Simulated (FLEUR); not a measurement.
# Magnetic state of NaFeO2 from several starts

A self-consistent run ends on one state, which hangs on the start. Several orders of NaFeO2 are started in FLEUR and their energies compared.

Calculated with FLEUR MaX-R8.1; PBEsol; all-electron FLAPW, Dirac cores, scalar-relativistic bands.

### 1. The starting structure

The structure is trigonal, space group R-3m (No. 166). The conventional cell has a = 3.018 Å, b = 3.018 Å, c = 16.011 Å, α = 90.00°, β = 90.00°, γ = 120.00°. Nearest to Na lie 6 O at 2.35 Å. Nearest to Fe lie 6 O at 2.06 Å. Nearest to O lie 3 Fe at 2.06 Å and 3 Na at 2.35 Å. Farther neighbours and most contacts between anions are not listed.

Structure file:

```cif
data_structure
_symmetry_space_group_name_H-M 'P 1'
_symmetry_Int_Tables_number 1
_cell_length_a 5.6143
_cell_length_b 5.6143
_cell_length_c 5.6143
_cell_angle_alpha 31.183
_cell_angle_beta 31.183
_cell_angle_gamma 31.183
_cell_volume 42.10
loop_
_atom_site_label
_atom_site_type_symbol
_atom_site_fract_x
_atom_site_fract_y
_atom_site_fract_z
_atom_site_occupancy
Na1 Na 0.00000 0.00000 0.00000 1
Fe2 Fe 0.50000 0.50000 0.50000 1
O3 O 0.76514 0.76514 0.76514 1
O4 O 0.23486 0.23486 0.23486 1
```

The cell comes from a database of computed structures and need not be the stable phase.

### 2. Start 1: ferro +

The parallel start comes first: it shows whether parallel moments hold.

inpgen writes inp.xml from crystal.txt; cutoffs, mixing, functional, smearing and local orbitals are then set in the file. The k list default-1 (kpts.xml, not shown) is a Γ-centred 8×8×8 mesh; where the ranks do not divide the number of points, some are split in two of half the weight.

inp.xml reads:

```
<?xml version="1.0" encoding="UTF-8" standalone="no"?>
<fleurInput fleurInputVersion="0.39">
   <comment>
      NaFeO2
   </comment>
   <calculationSetup>
      <cutoffs Kmax="4.38" Gmax="13.1" GmaxXC="13.1" numbands="0"/>
      <scfLoop itmax="130" minDistance="0.00002" maxIterBroyd="15" imix="Anderson" alpha="0.05" precondParam="0.0" spinf="2.0" sdNocoIR="T"/>
      <coreElectrons ctail="T" frcor="F" kcrel="0" coretail_lmax="0"/>
      <xcFunctional name="PBEs" relativisticCorrections="F"/>
      <magnetism jspins="2"/>
      <soc l_soc="F" theta="0.0" phi="0.0" spav="F"/>
      <expertModes spex="0" secvar="F"/>
      <geometryOptimization l_f="F" forcealpha="1.0" forcemix="BFGS" epsdisp="0.00001" epsforce="0.00001"/>
      <ldaU l_linMix="F" mixParam="0.05" spinf="1.0"/>
   </calculationSetup>
   <cell>
      <bzIntegration valenceElectrons="37.0" mode="hist" fermiSmearingEnergy="0.00183747">
         <kPointListSelection listName="default-1"/>
         <xi:include xmlns:xi="http://www.w3.org/2001/XInclude" href="kpts.xml"> </xi:include>
      </bzIntegration>
      <xi:include xmlns:xi="http://www.w3.org/2001/XInclude" href="sym.xml"> </xi:include>
      <bulkLattice scale="1.0">
         <bravaisMatrix>
            <row-1>    2.8516023809385609     1.6463734022510983    10.0855717271345586</row-1>
            <row-2>   -2.8516023809385609     1.6463734022510983    10.0855717271345586</row-2>
            <row-3>    0.0000000000000000    -3.2927468045021966    10.0855717271345586</row-3>
         </bravaisMatrix>
      </bulkLattice>
   </cell>
   <atomSpecies>
      <species name="Sodium (Na)" element="Na" atomicNumber="11">
         <mtSphere radius="2.8" gridPoints="925" logIncrement="0.012"/>
         <atomicCutoffs lmax="10" lnonsphr="8"/>
         <electronConfig flipSpins="F">
            <coreConfig>(1s1/2)</coreConfig>
            <valenceConfig>(2s1/2) (2p1/2) (2p3/2) (3s1/2)</valenceConfig>
            <stateOccupation state="(3s1/2)" spinUp="0.500000" spinDown="0.500000"/>
         </electronConfig>
         <energyParameters s="3" p="3" d="3" f="4"/>
         <lo type="SCLO" l="0" n="2" eDeriv="0"/>
         <lo type="SCLO" l="1" n="2" eDeriv="0"/>
      </species>
      <species name="Iron (Fe) 4.000" element="Fe" atomicNumber="26">
         <mtSphere radius="2.42" gridPoints="801" logIncrement="0.015"/>
         <atomicCutoffs lmax="10" lnonsphr="8"/>
         <electronConfig flipSpins="F">
            <coreConfig>(1s1/2) (2s1/2) (2p1/2) (2p3/2)</coreConfig>
            <valenceConfig>(3s1/2) (3p1/2) (3p3/2) (4s1/2) (3d3/2) (3d5/2)</valenceConfig>
            <stateOccupation state="(3d3/2)" spinUp="2.0" spinDown="0.4"/>
            <stateOccupation state="(3d5/2)" spinUp="3.0" spinDown="0.6"/>
         </electronConfig>
         <energyParameters s="4" p="4" d="3" f="4"/>
         <lo type="SCLO" l="0" n="3" eDeriv="0"/>
         <lo type="SCLO" l="1" n="3" eDeriv="0"/>
      </species>
      <species name="Oxygen (O)" element="O" atomicNumber="8">
         <mtSphere radius="1.37" gridPoints="453" logIncrement="0.023"/>
         <atomicCutoffs lmax="6" lnonsphr="4"/>
         <electronConfig flipSpins="F">
            <coreConfig>(1s1/2)</coreConfig>
            <valenceConfig>(2s1/2) (2p1/2) (2p3/2)</valenceConfig>
            <stateOccupation state="(2p1/2)" spinUp="0.666667" spinDown="0.666667"/>
            <stateOccupation state="(2p3/2)" spinUp="1.333333" spinDown="1.333333"/>
         </electronConfig>
         <energyParameters s="2" p="2" d="3" f="4"/>
      </species>
   </atomSpecies>
   <atomGroups>
      <atomGroup species="Sodium (Na)">
         <relPos label="                   1">.0000000000 .0000000000 .0000000000</relPos>
         <force calculate="T" relaxXYZ="TTT"/>
      </atomGroup>
      <atomGroup species="Iron (Fe) 4.000">
         <relPos label="                   2">1.000/2.000 1.000/2.000 1.000/2.000</relPos>
         <force calculate="T" relaxXYZ="TTT"/>
      </atomGroup>
      <atomGroup species="Oxygen (O)">
         <relPos label="                   3">-.2348611600 -.2348611600 -.2348611600</relPos>
         <relPos label="                   4">.2348611600 .2348611600 .2348611600</relPos>
         <force calculate="T" relaxXYZ="TTT"/>
      </atomGroup>
   </atomGroups>
   <output dos="F" band="F" slice="F">
      <bandDOS minEnergy="-.5*Htr" maxEnergy="0.5*Htr" sigma="0.015" storeEVData="T"/>
      <plotting iplot="0" polar="F">
         <plot TwoD="T" vec1="  1.0  0.0  0.0" vec2="  0.0  1.0  0.0" vec3="  0.0  0.0  1.0" zero="  0.0  0.0  0.0" file="plot"/>
      </plotting>
      <moessbauerParams electricFieldGradient="F" isomerShift="F" coreHyperfine="F" valenceHyperfine="F"/>
   </output>
</fleurInput>
```

crystal.txt reads:

```
NaFeO2
&input film=F cartesian=F /
1.50900299457  0.87122328512  5.33705471700
-1.50900299457  0.87122328512  5.33705471700
0.00000000000  -1.74244657024  5.33705471700
1.8897261246
1.0 1.0 1.0

4
11 0.00000000000  0.00000000000  0.00000000000
26 0.50000000000  0.50000000000  0.50000000000 : 4.000
8 0.76513884000  0.76513884000  0.76513884000
8 0.23486116000  0.23486116000  0.23486116000

&kpt div1=8 div2=8 div3=8 gamma=T /
```

The run is started by

```sh
OMP_NUM_THREADS=1 inpgen -f crystal.txt > inpgen.log  # inp.xml is then edited as shown
OMP_NUM_THREADS=1 mpirun -n 4 fleur_MPI > fleur.log
```

The log of the run:

```text
Welcome to FLEUR        (www.flapw.de)
      MaX-Release 8.1          (www.max-centre.eu)

 ========== k-point set info ==========
 Selected k-point list: default-1
 k-point list type: mesh
 0 x 0 x 0
 Number of k points: 68

 ------------Calculation Setup---------------------------
 Number of MPI-tasks      :            4
 Number of PE/node        :            4
 Number of OMP-threads    :            1
 k-points in parallel     :            4
 pe's per k-point         :            1
 No of k-point loops      :           17
 Eigenvalue solver        :       lapack
 Number of basis functions:          435
 Approximate size of matrices (H+S) per k-point:         0.003 GB
 --------------------------------------------------------
 Iteration:     1   Distance:      28.84821301 me/bohr^3
 Iteration:     2   Distance:      23.71079221 me/bohr^3
 Iteration:     3   Distance:      15.98824271 me/bohr^3
 Iteration:     4   Distance:      10.48909268 me/bohr^3
 Iteration:     5   Distance:      10.28752613 me/bohr^3
 Iteration:     6   Distance:       5.91129601 me/bohr^3
 Iteration:     7   Distance:       3.36292517 me/bohr^3
 Iteration:     8   Distance:       1.59628162 me/bohr^3
 Iteration:     9   Distance:       1.66477563 me/bohr^3
 Iteration:    10   Distance:       1.19663332 me/bohr^3
 Iteration:    11   Distance:       1.10389890 me/bohr^3
 Iteration:    12   Distance:       1.33409667 me/bohr^3
 Iteration:    13   Distance:       0.79704277 me/bohr^3
 Iteration:    14   Distance:       0.64803860 me/bohr^3
 Iteration:    15   Distance:       0.35992554 me/bohr^3
 Iteration:    16   Distance:       0.29320501 me/bohr^3
 Iteration:    17   Distance:       0.13584302 me/bohr^3
 Iteration:    18   Distance:       0.04337674 me/bohr^3
 Iteration:    19   Distance:       0.06712386 me/bohr^3
 Iteration:    20   Distance:       0.03168090 me/bohr^3
 Iteration:    21   Distance:       0.00544068 me/bohr^3
 Iteration:    22   Distance:       0.00660906 me/bohr^3
 Iteration:    23   Distance:       0.00231832 me/bohr^3
 Iteration:    24   Distance:       0.00134274 me/bohr^3
 Iteration:    25   Distance:       0.00074053 me/bohr^3
 Iteration:    26   Distance:       0.00011453 me/bohr^3
 Iteration:    27   Distance:       0.00003319 me/bohr^3
 Iteration:    28   Distance:       0.00007838 me/bohr^3
 Iteration:    29   Distance:       0.00000931 me/bohr^3

 ********************************************************************
 Run finished successfully
 Stop message:
   all done
 ********************************************************************

--- out.xml (last complete iteration) ---
<iteration numberForCurrentRun="   29" overallNumber="   29">
         [... left out ...]
         <bandgap value="0.0002968051" units="eV"/>
         <sumValenceSingleParticleEnergies value="-16.9892356008" units="Htr"/>
         <FermiEnergy value="0.4041579887" units="Htr"/>
         <valenceDensity>
            <mtCharges spin="1">
               <mtCharge atomType="1" total="4.4438405" s="1.1071861" p="3.1515353" d="0.1128996" f="0.0458266"/>
               <mtCharge atomType="2" total="9.4494789" s="1.1958474" p="3.2596210" d="4.9073120" f="0.0609693"/>
               <mtCharge atomType="3" total="2.3169303" s="0.6905974" p="1.6232589" d="0.0026835" f="0.0003276"/>
            </mtCharges>
            <mtCharges spin="2">
               <mtCharge atomType="1" total="4.3963441" s="1.0930293" p="3.1360002" d="0.1051938" f="0.0401298"/>
               <mtCharge atomType="2" total="5.5014234" s="1.1710356" p="3.2372091" d="1.0166417" f="0.0550066"/>
               <mtCharge atomType="3" total="2.0282752" s="0.6713631" p="1.3554227" d="0.0013698" f="0.0000948"/>
            </mtCharges>
            <spinDependentCharge spin="1" total="20.8681329" interstitial="2.3409529" mtSpheres="18.5271799"/>
            <spinDependentCharge spin="2" total="16.1318671" interstitial="2.1775493" mtSpheres="13.9543178"/>
            <totalCharge value="37.0000000000"/>
         </valenceDensity>
         [... left out ...]
         <allElectronCharges>
            <spinDependentCharge spin="1" total="28.8681329" interstitial="2.3409543" mtSpheres="26.5271786"/>
            <spinDependentCharge spin="2" total="24.1318671" interstitial="2.1775506" mtSpheres="21.9543165"/>
            <totalCharge value="52.9999999982"/>
         </allElectronCharges>
         <magneticMomentsInMTSpheres units="muBohr">
            <globalMagMoment atomType="1" vec="0.00000   0.00000   0.04750"/>
            <localMagMoment atomType="1" vec="0.00000   0.00000   0.04750"/>
            <globalMagMoment atomType="2" vec="0.00000   0.00000   3.94806"/>
            <localMagMoment atomType="2" vec="0.00000   0.00000   3.94806"/>
            <globalMagMoment atomType="3" vec="0.00000   0.00000   0.28866"/>
            <localMagMoment atomType="3" vec="0.00000   0.00000   0.28866"/>
         </magneticMomentsInMTSpheres>
         <moessbauerParams unitsHFF="kG" unitsIS="e/bohr^3" unitsEFG="Htr/bohr^2">
         </moessbauerParams>
         <totalEnergy value="    -1583.7490722582" units="Htr">
            <sumOfEigenvalues value="     -885.6721183828">
               <coreElectrons value="-868.6828827820"/>
               <valenceElectrons value="-16.9892356008"/>
            </sumOfEigenvalues>
            <densityCoulombPotentialIntegral value="-2374.6262769968"/>
            <densityEffectivePotentialIntegral value="-2486.1625710028"/>
            <chargeDenXCDenIntegral value="-85.3487505466"/>
            <FockExchangeEnergyValence value="0.0000000000"/>
            <FockExchangeEnergyCore value="0.0000000000"/>
            <atomTypeDependentContributions atomType="1">
               <electronNucleiInteractionDifferentMTs value="195.4843357164"/>
               <MadelungTerm value="-3.0385445322"/>
            </atomTypeDependentContributions>
            <atomTypeDependentContributions atomType="2">
               <electronNucleiInteractionDifferentMTs value="1518.8824298205"/>
               <MadelungTerm value="-10.8801633946"/>
            </atomTypeDependentContributions>
            <atomTypeDependentContributions atomType="3">
               <electronNucleiInteractionDifferentMTs value="171.4200172323"/>
               <MadelungTerm value="-11.8721451372"/>
            </atomTypeDependentContributions>
            <tkbTimesEntropy value="0.0007325903"/>
            <freeEnergy value="-1583.7498048485"/>
            <extrapolationTo0K value="-1583.7494385534"/>
         </totalEnergy>
         <densityConvergence units="me/bohr^3">
            <chargeDensity spin="1" distance="0.0000028632"/>
            <chargeDensity spin="2" distance="0.0000076354"/>
            <overallChargeDensity distance="0.0000068018"/>
            <spinDensity distance="0.0000093130"/>
         </densityConvergence>
      </iteration>
```

Run time: 1.8 min. Hardware: 4 MPI ranks of Arm Neoverse V1, shared host; peak memory 0.32 GiB.

Spin moment in the muffin-tin sphere by atom:

| atom | spin moment in the muffin-tin sphere (μB) |
| --- | --- |
| Na1 | 0.05 |
| Fe2 | 3.95 |
| O3 | 0.29 |
| O4 | 0.29 |

Numbers from this step:

- free energy: -43096.0277 eV
- program's band gap on this mesh (in a metal only a level spacing): 2.97e-4 eV
- magnetization: 4.736 μB
- final state: ferromagnetic

After 29 cycles the largest moment stands at 3.95 μB.

### 3. Order 2, typed as antiferro q=(1/2,1/2,1/2) +-

Reversing part of the moments tests the sign of the couplings between them.

This order needs a doubled cell of 8 atoms. The mesh is halved along the doubled vector, so that both cells sample the same points. The k list default-1 (kpts.xml, not shown) is a Γ-centred 4×8×8 mesh.

inp.xml: that of step 2 with these lines changed.

```diff
@@ -17,3 +17,3 @@
    <cell>
-      <bzIntegration valenceElectrons="37.0" mode="hist" fermiSmearingEnergy="0.00183747">
+      <bzIntegration valenceElectrons="74.0" mode="hist" fermiSmearingEnergy="0.00183747">
          <kPointListSelection listName="default-1"/>
@@ -24,5 +24,5 @@
          <bravaisMatrix>
-            <row-1>    2.8516023809385609     1.6463734022510983    10.0855717271345586</row-1>
-            <row-2>   -2.8516023809385609     1.6463734022510983    10.0855717271345586</row-2>
-            <row-3>    0.0000000000000000    -3.2927468045021966    10.0855717271345586</row-3>
+            <row-1>    5.7032047619149164     3.2927468044644024    20.1711434542502204</row-1>
+            <row-2>    0.0000000000566918     3.2927468044644024    20.1711434542691173</row-2>
+            <row-3>    2.8516023809763555    -1.6463734022888930    20.1711434542502204</row-3>
          </bravaisMatrix>
@@ -56,2 +56,15 @@
       </species>
+      <species name="Iron (Fe) -4.000" element="Fe" atomicNumber="26">
+         <mtSphere radius="2.42" gridPoints="801" logIncrement="0.015"/>
+         <atomicCutoffs lmax="10" lnonsphr="8"/>
+         <electronConfig flipSpins="F">
+            <coreConfig>(1s1/2) (2s1/2) (2p1/2) (2p3/2)</coreConfig>
+            <valenceConfig>(3s1/2) (3p1/2) (3p3/2) (4s1/2) (3d3/2) (3d5/2)</valenceConfig>
+            <stateOccupation state="(3d3/2)" spinUp="0.4" spinDown="2.0"/>
+            <stateOccupation state="(3d5/2)" spinUp="0.6" spinDown="3.0"/>
+         </electronConfig>
+         <energyParameters s="4" p="4" d="3" f="4"/>
+         <lo type="SCLO" l="0" n="3" eDeriv="0"/>
+         <lo type="SCLO" l="1" n="3" eDeriv="0"/>
+      </species>
       <species name="Oxygen (O)" element="O" atomicNumber="8">
@@ -70,3 +83,4 @@
       <atomGroup species="Sodium (Na)">
-         <relPos label="                   1">.0000000000 .0000000000 .0000000000</relPos>
+         <relPos label="                   1">-1.000/4.000 .0000000000 .0000000000</relPos>
+         <relPos label="                   2">1.000/4.000 .0000000000 .0000000000</relPos>
          <force calculate="T" relaxXYZ="TTT"/>
@@ -74,3 +88,7 @@
       <atomGroup species="Iron (Fe) 4.000">
-         <relPos label="                   2">1.000/2.000 1.000/2.000 1.000/2.000</relPos>
+         <relPos label="                   3">1.000/2.000 1.000/2.000 1.000/2.000</relPos>
+         <force calculate="T" relaxXYZ="TTT"/>
+      </atomGroup>
+      <atomGroup species="Iron (Fe) -4.000">
+         <relPos label="                   4">.0000000000 1.000/2.000 1.000/2.000</relPos>
          <force calculate="T" relaxXYZ="TTT"/>
@@ -78,4 +96,9 @@
       <atomGroup species="Oxygen (O)">
-         <relPos label="                   3">-.2348611600 -.2348611600 -.2348611600</relPos>
-         <relPos label="                   4">.2348611600 .2348611600 .2348611600</relPos>
+         <relPos label="                   5">.3674305800 -.2348611600 -.2348611600</relPos>
+         <relPos label="                   7">-.3674305800 .2348611600 .2348611600</relPos>
+         <force calculate="T" relaxXYZ="TTT"/>
+      </atomGroup>
+      <atomGroup species="Oxygen (O)">
+         <relPos label="                   6">-.1325694200 -.2348611600 -.2348611600</relPos>
+         <relPos label="                   8">.1325694200 .2348611600 .2348611600</relPos>
          <force calculate="T" relaxXYZ="TTT"/>
```

crystal.txt reads:

```
NaFeO2
&input film=F cartesian=F /
3.01800598916  1.74244657022  10.67410943399
0.00000000003  1.74244657022  10.67410943400
1.50900299459  -0.87122328514  10.67410943399
1.8897261246
1.0 1.0 1.0

8
11 0.00000000000  0.00000000000  0.00000000000
11 0.50000000000  0.00000000000  0.00000000000
26 0.75000000000  0.50000000000  0.50000000000 : 4.000
26 0.25000000000  0.50000000000  0.50000000000 : -4.000
8 0.61743058000  0.76513884000  0.76513884000
8 0.11743058000  0.76513884000  0.76513884000
8 0.88256942000  0.23486116000  0.23486116000
8 0.38256942000  0.23486116000  0.23486116000

&kpt div1=4 div2=8 div3=8 gamma=T /
```

The log of the run:

```text
[banner, memory and clock lines left out]
Welcome to FLEUR        (www.flapw.de)
      MaX-Release 8.1          (www.max-centre.eu)

 ========== k-point set info ==========
 Selected k-point list: default-1
 k-point list type: mesh
 0 x 0 x 0
 Number of k points: 80

 [... set-up left out ...]
 Iteration:     1   Distance:      28.84105535 me/bohr^3
 Iteration:     2   Distance:      23.70050227 me/bohr^3
 Iteration:     3   Distance:      15.84628232 me/bohr^3
 Iteration:     4   Distance:      10.50361526 me/bohr^3
 Iteration:     5   Distance:      10.30185549 me/bohr^3
 Iteration:     6   Distance:       5.90431168 me/bohr^3
 Iteration:     7   Distance:       3.30890853 me/bohr^3
 Iteration:     8   Distance:       1.53227252 me/bohr^3
[... lines left out ...]
 Iteration:    23   Distance:       0.00967509 me/bohr^3
 Iteration:    24   Distance:       0.00527354 me/bohr^3
 Iteration:    25   Distance:       0.00553614 me/bohr^3
 Iteration:    26   Distance:       0.00128633 me/bohr^3
 Iteration:    27   Distance:       0.00201093 me/bohr^3
 Iteration:    28   Distance:       0.00081600 me/bohr^3

--- out.xml (last complete iteration) ---
<iteration numberForCurrentRun="   28" overallNumber="   28">
         [... left out ...]
         <bandgap value="0.0000025469" units="eV"/>
         <sumValenceSingleParticleEnergies value="-33.9465652097" units="Htr"/>
         <FermiEnergy value="0.4046243698" units="Htr"/>
         [... left out ...]
         <magneticMomentsInMTSpheres units="muBohr">
            <globalMagMoment atomType="1" vec="0.00000   0.00000   0.00000"/>
            <globalMagMoment atomType="2" vec="0.00000   0.00000   3.94344"/>
            <globalMagMoment atomType="3" vec="0.00000   0.00000  -3.94344"/>
            <globalMagMoment atomType="4" vec="0.00000   0.00000  -0.28468"/>
            <globalMagMoment atomType="5" vec="0.00000   0.00000   0.28468"/>
         </magneticMomentsInMTSpheres>
         [... left out ...]
         <totalEnergy value="    -3167.4984615488" units="Htr">
            <sumOfEigenvalues value="    -1771.2988893536">
               <coreElectrons value="-1737.3523241439"/>
               <valenceElectrons value="-33.9465652097"/>
            </sumOfEigenvalues>
         [... left out ...]
            <freeEnergy value="-3167.4999258724"/>
            <extrapolationTo0K value="-3167.4991937106"/>
         </totalEnergy>
         <densityConvergence units="me/bohr^3">
            <chargeDensity spin="1" distance="0.0004673816"/>
            <chargeDensity spin="2" distance="0.0005126610"/>
            <overallChargeDensity distance="0.0005446846"/>
            <spinDensity distance="0.0008159978"/>
         </densityConvergence>
      </iteration>
```

Run time: 15 min. Hardware: 4 MPI ranks; peak memory 1 GiB.

The run was cut off at its time limit.

After 28 cycles the density distance stands at 8.2e-4 me/bohr³, above the threshold of 2e-05.

(Continued in part 2 of 2.)

[Logs and program files are shortened in this print: banners, set-up blocks, solver, clock and traceback lines can be left out without a mark of their own.]

[Logs are printed without paths, hosts, clocks, repeated set-up lines and the standing remarks that a program may print on its own settings, such as how far it seeks lower states.]

[Hosts, paths, dates, database ids (printed as entryN), source tags and the programs' standing remarks are cut or masked in the printed files.]

[Where a cell is said to come from a database of computed structures, the database is the Materials Project.]
